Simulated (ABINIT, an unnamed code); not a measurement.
# NaHO (P2_1/m): bands and cutoff in G0W0 with ABINIT, part 2 of 2

Aim: raise bands and screening cutoff together for NaHO (P2_1/m) and follow gap.

ABINIT 10.8.3; LDA and many-body steps on it, plane waves. Known limits of the many-body steps: not at the basis limit; coarse k mesh.

So far. Step 3 (Screening, 4×4×2 mesh, 38 bands, screening to 76.2 eV): Local fields lower ε∞ by 8 %. On a Γ-centred mesh this coarse the value itself is usually too large, while a short band sum pulls it down. Step 4 (38 bands, 76.2 eV): The gap on the mesh goes from 2.93 eV to 5.92 eV, a correction of +2.98 eV.

## 6. 90 bands, 141.5 eV

This step: G0W0 on LDA, plane waves, norm-conserving pseudopotentials.

run.abi

```
acell 3*1.0 Angstrom
rprim 
  3.377892849400 0.000000000000 0.000000000000
  0.000000000000 3.372063600000 0.000000000000
  -1.555168605400 0.000000000000 5.386956247000
ntypat 3
znucl 11 1 8
natom 6
typat 1 1 2 2 3 3
xred 
  0.667027160000 0.250000000000 0.818371550000
  0.332972840000 0.750000000000 0.181628450000
  0.959471820000 0.250000000000 0.419055050000
  0.040528180000 0.750000000000 0.580944950000
  0.146226840000 0.750000000000 0.759474810000
  0.853773160000 0.250000000000 0.240525190000
pp_dirpath "pseudos"
pseudos "Na.upf, H.upf, O.upf"
ecut 38
ngkpt 4 4 2
nshiftk 1
shiftk 0 0 0
kptopt 1
chksymbreak 0
istwfk *1
occopt 1
irdwfk 1
optdriver 4
nband 90
gwcalctyp 0
ecutsigx 38
symsigma 1
nkptgw 1
kptgw 
  0.0000000000 0.0000000000 0.0000000000
bdgw 
  15 18
ecuteps 5.2
irdscr 1
ppmodel 1
indata_prefix "in"
outdata_prefix "out"
tmpdata_prefix "tmp"
```

Started as:

```console
OMP_NUM_THREADS=1 mpirun -n 4 abinit run.abi > log
```

The program printed:

```text
.Version 10.8.3 of ABINIT. v10.8.2 released Aug 2026.

 Symmetries : space group P2_1/m (# 11); Bravais mP (primitive monocl.)
[... echo of the input left out ...]
== DATASET  1 ==================================================================
-   mpi_nproc: 4, omp_nthreads: 1 (-1 if OMP is not activated)

--- !DatasetInfo
iteration_state: {dtset: 1, }
dimensions: {natom: 6, nkpt: 18, mband: 90, nsppol: 1, nspinor: 1, nspden: 1, mpw: 4656, }
cutoff_energies: {ecut:  38.0, pawecutdg:  -1.0, }
electrons: {nelect:   3.20000000E+01, charge:   0.00000000E+00, occopt:   1.00000000E+00, tsmear:   1.00000000E-02, }

 SIGMA: Calculation of the GW corrections

 Based on a program developped by R.W. Godby, V. Olevano, G. Onida, and L. Reining.
 Incorporated in ABINIT by V. Olevano, G.-M. Rignanese, and M. Torrent.
.Using double precision arithmetic ; gwpc =  8

[... cell and pseudopotentials left out ...]
--------------------------------------------------------------------------------

 ==== K-mesh for the wavefunctions ====
 Number of points in the irreducible wedge :    18
[... list of points left out ...]
 Together with  4 symmetry operations and time-reversal symmetry
 yields    32 points in the full Brillouin Zone.

 ==== Q-mesh for screening function ====
 Number of points in the irreducible wedge :    18
[... list of points left out ...]
 Together with  4 symmetry operations and time-reversal symmetry
 yields    32 points in the full Brillouin Zone.

 vcoul_init : cutoff-mode = AUXILIARY_FUNCTION
 q-points for optical limit:   1
     1)      0.000010    0.000020    0.000030
 setmesh: FFT mesh size selected  =    36x   36x   60
          total number of points  =        77760

 Number of electrons calculated from density =   32.0000; Expected =   32.0000
[...]
number of k-points in IBZ                          18
 number of q-points in IBZ                          18
 number of symmetry operations                       4
 number of k-points in BZ                           32
 number of q-points in BZ                           32
 number of frequencies for dSigma/dE                 9
 frequency step for dSigma/dE [eV]                0.25
 number of omega for Sigma on real axis              0
 max omega for Sigma on real axis  [eV]           0.00
 zcut for avoiding poles [eV]                     0.10

 EPSILON^-1 parameters (SCR file):
 dimension of the eps^-1 matrix on file            239
 dimension of the eps^-1 matrix used               239
 number of plane-waves for wavefunctions          4635
 number of bands                                    90
 number of q-points in IBZ                          18
 number of frequencies                               2
 number of real frequencies                          1
 number of imag frequencies                          1

 matrix elements of self-energy operator (all in [eV])

 Perturbative Calculation

--- !SelfEnergy_ee
iteration_state: {dtset: 1, }
kpoint     : [   0.000,    0.000,    0.000, ]
spin       : 1
KS_gap     :    2.933
QP_gap     :    5.826
Delta_QP_KS:    2.893
data: !SigmaeeData |
     Band     E0 <VxcDFT>   SigX SigC(E0)      Z dSigC/dE  Sig(E)    E-E0       E
       15  -0.566 -18.933 -24.972   4.254   0.792  -0.263 -20.346  -1.413  -1.980
       16  -0.356 -19.230 -25.098   4.199   0.791  -0.264 -20.550  -1.320  -1.676
       17   2.577 -10.275  -5.723  -2.738   0.867  -0.153  -8.702   1.573   4.150
       18   8.167  -9.751  -4.415  -3.137   0.865  -0.156  -7.849   1.902  10.069

== END DATASET(S) ==============================================================
================================================================================

 -outvars: echo values of variables after computation  --------
           etotal      0.0000000000E+00
            nband          90
             nkpt          18
          spgroup          11
 [... the other variables as echoed above ...]

 Calculation completed.
```

This step gave:

| Property | Result |
| --- | --- |
| G0W0 gap on the points computed | 5.826 eV |
| starting gap on the mesh | 2.933 eV |
| k of the valence top | 0, 0, 0 |
| k of the conduction bottom | 0, 0, 0 |
| Z at the valence top | 0.791 |
| Z at the conduction bottom | 0.867 |
| least direct G0W0 gap on the computed points | 5.826 eV |

Against G0W0 in ABINIT (4×4×2 mesh, 38 bands, screening to 76.2 eV, Godby-Needs plasmon pole), the gap moves by −0.091 eV.

## 7. Screening, 4×4×2 mesh, 199 bands, screening to 217.7 eV

This step: RPA screening on LDA, plane waves, norm-conserving pseudopotentials.

run.abi: that of step 6 with these lines changed.

```diff
@@ -27,15 +27,8 @@
 irdwfk 1
-optdriver 4
-nband 90
-gwcalctyp 0
-ecutsigx 38
-symsigma 1
-nkptgw 1
-kptgw 
-  0.0000000000 0.0000000000 0.0000000000
-bdgw 
-  15 18
-ecuteps 5.2
-irdscr 1
-ppmodel 1
+optdriver 3
+nband 199
+ecuteps 8
+inclvkb 2
+awtr 1
+symchi 1
 indata_prefix "in"
```

The program printed:

```text
.Version 10.8.3 of ABINIT. v10.8.2 released Aug 2026.

 Symmetries : space group P2_1/m (# 11); Bravais mP (primitive monocl.)
[... echo of the input left out ...]
== DATASET  1 ==================================================================
-   mpi_nproc: 4, omp_nthreads: 1 (-1 if OMP is not activated)

--- !DatasetInfo
iteration_state: {dtset: 1, }
dimensions: {natom: 6, nkpt: 18, mband: 199, nsppol: 1, nspinor: 1, nspden: 1, mpw: 4656, }
cutoff_energies: {ecut:  38.0, pawecutdg:  -1.0, }
[...]
--------------------------------------------------------------------------------
[... chi0 elements left out ...]
 For q-point:  0.000010 0.000020 0.000030
  dielectric constant =   2.3954
  dielectric constant without local fields =   2.6493

  Average fulfillment of the sum rule on Im[epsilon] for q-point    1 :     69.59  [%]
[... wings left out ...]
  q-point number  2        q = ( 0.250000, 0.000000, 0.000000) [r.l.u.]
--------------------------------------------------------------------------------
[... chi0 elements left out ...]
  Average fulfillment of the sum rule on Im[epsilon] for q-point    2 :     76.12  [%]

 [... 16 further q-points ...]
```

Numbers from this step:

| Item | Value |
| --- | --- |
| ε∞ with local fields, on this mesh, along the program's q direction | 2.395 |
| the same without local fields | 2.649 |
| plasma frequency | 26.82 eV |
| plane waves in the screening matrix | 431 |

## 8. 199 bands, 217.7 eV

This step: G0W0 on LDA, plane waves, norm-conserving pseudopotentials.

run.abi: that of step 7 with these lines changed.

```diff
@@ -27,8 +27,15 @@
 irdwfk 1
-optdriver 3
+optdriver 4
 nband 199
+gwcalctyp 0
+ecutsigx 38
+symsigma 1
+nkptgw 1
+kptgw 
+  0.0000000000 0.0000000000 0.0000000000
+bdgw 
+  15 18
 ecuteps 8
-inclvkb 2
-awtr 1
-symchi 1
+irdscr 1
+ppmodel 1
 indata_prefix "in"
```

The program printed:

```text
.Version 10.8.3 of ABINIT. v10.8.2 released Aug 2026.

 Symmetries : space group P2_1/m (# 11); Bravais mP (primitive monocl.)
[... echo of the input left out ...]
== DATASET  1 ==================================================================
-   mpi_nproc: 4, omp_nthreads: 1 (-1 if OMP is not activated)

--- !DatasetInfo
iteration_state: {dtset: 1, }
dimensions: {natom: 6, nkpt: 18, mband: 199, nsppol: 1, nspinor: 1, nspden: 1, mpw: 4656, }
cutoff_energies: {ecut:  38.0, pawecutdg:  -1.0, }
[...]
16  -0.356 -19.230 -25.098   3.867   0.788  -0.269 -20.807  -1.576  -1.932
       17   2.577 -10.275  -5.723  -2.868   0.865  -0.156  -8.818   1.457   4.034
       18   8.167  -9.751  -4.415  -3.337   0.870  -0.149  -8.011   1.740   9.907

== END DATASET(S) ==============================================================
================================================================================

 -outvars: echo values of variables after computation  --------
           etotal      0.0000000000E+00
            nband         199
             nkpt          18
          spgroup          11
 [... the other variables as echoed above ...]

 Calculation completed.
```

Numbers from this step:

* G0W0 gap on the points computed: 5.966 eV
* starting gap on the mesh: 2.933 eV
* k of the valence top: 0, 0, 0
* k of the conduction bottom: 0, 0, 0
* least direct G0W0 gap on the computed points: 5.966 eV

Against G0W0 in ABINIT (4×4×2 mesh, 90 bands, screening to 141.5 eV, Godby-Needs plasmon pole), the gap moves by +0.140 eV.

## 9. Side by side

| run | mesh | bands | screening cutoff (eV) | DFT gap (eV) | gap on the mesh (eV) | direct (eV) | ε∞ used |
| --- | --- | --- | --- | --- | --- | --- | --- |
| 38 bands, 76.2 eV | 4×4×2 | 38 | 76.2 | 2.933 | 5.917 | 5.917 | 2.36 |
| 90 bands, 141.5 eV | 4×4×2 | 90 | 141.5 | 2.933 | 5.826 | 5.826 | 2.39 |
| 199 bands, 217.7 eV | 4×4×2 | 199 | 217.7 | 2.933 | 5.966 | 5.966 | 2.40 |

## 10. What came out

| Quantity | Value |
| --- | --- |
| 38 bands, 76.2 eV | 5.917 eV |
| 90 bands, 141.5 eV | 5.826 eV |
| 199 bands, 217.7 eV | 5.966 eV |
| known limits | not at the basis limit; coarse k mesh |

In words: From the first rung to the last the gap moves by +0.05 eV. The gap turns back along the series, so no limit is drawn from it. In the G0W0 runs levels were corrected at 1 k point alone, so a gap called «on the mesh» is the least over those, and an edge elsewhere would be missed. The 4×4×2 mesh is coarse for this cell, which bears on the long-range parts of exchange and screening.

[Paths, hosts, dates, memory and timing lines, banners, echoed tables and standing remarks are left out of the program output.]

[Logs are printed without paths, hosts, clocks, repeated set-up lines and the standing remarks that a program may print on its own settings, such as how far it seeks lower states.]

[Runs of the session that timed out or met a known fault of the program may be left out.]

[Hosts, paths, dates, database ids (printed as entryN), source tags and the programs' standing remarks are cut or masked in the printed files.]

[G0W0 gaps are taken among the corrected bands and points alone; a level outside them can change the order at an edge.]

[Where the unnamed code stands beside ABINIT at settings called matched, ABINIT's density can come from a denser mesh and the files from another edition; pairs whose starting gaps differed by over 0.03 eV were left out, so agreement reads better than it is.]
